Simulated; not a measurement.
Computed results, one entry a study.

### Localised basis functions on ionic liquid ethylpyridinium triflate with water at 350 K (113 atoms)

The cell holds 113 atoms: 32 C, 4 N, 46 H, 15 O, 4 S and 12 F. Its edges and angles: a = 10.779 Å, b = 10.779 Å, c = 10.779 Å, α = 90.0°, β = 90.0°, γ = 90.0°. 4 ethylpyridinium, 4 triflate, 3 H2O placed at random, at 1.44 g/cm^3; overlaps pushed apart, then 10 ps at 700 K with MMFF94 bonds, angles, torsions, charges and radii (Halgren, J. Comput. Chem. 17, 490 (1996)) in harmonic and 12-6 forms; SPC/E water (Berendsen, Grigera and Straatsma, J. Phys. Chem. 91, 6269 (1987)); charges of ions scaled by 0.8. Snapshot after 30 ps at 350 K and fixed volume.

| Item | Value |
| --- | --- |
| method | Kohn-Sham DFT, PBE+D3(BJ), PAW (set soft_2), plane waves (and 3 further levels or steps) |
| program | unnamed code |
| settings of one run | cutoff 420 eV, 1×1×1 k-mesh, Fermi-Dirac occupations, smearing width 0.025 eV |
| cost | 11 runs, 13 min in all on 8 threads of Arm Neoverse V2, shared host (the runs of this entry) |
| notes | One k-point samples the zone, so gaps and level spacings can miss the band edges. The program’s warnings: xc potential rough in thin density. Between filled and empty levels lie 2.32 eV (at Γ alone); a semilocal functional tends to put such gaps too low. In a disordered cell it changes from sample to sample and from frame to frame. The pressure of 2.7 GPa is that of one thermal frame, in which the classical model’s bond lengths enter as well as the volume, without the kinetic term and with the strain of bonds inside molecules. |
| free energy per atom | -284.1452 eV/atom |
| pressure | 2.713 GPa |
| r.m.s. force component | 1.065 eV/Å |
| spacing of highest filled and lowest empty level | 2.318 eV |
| wall time of the 10 DFT runs | 13 min |

Against plane waves at 420 eV, the forces differ by 6.0 meV/Å (0.56 %) with support functions medium. At 113 atoms the fastest of the runs at a preset level, support functions low, takes roughly 4.3 times the time of plane waves (whose run also made extra analyses, so the like-for-like ratio is larger), in 12 SCF cycles against 11.

[Hosts, paths, dates, database ids (printed as entryN), source tags and the programs' standing remarks are cut or masked in the printed files.]

[The MMFF94 radii named for the starting cell were scaled by 0.96; in molecules described by MMFF94, hydrogen bound to N, O or S took a small fixed 12-6 site in their place.]
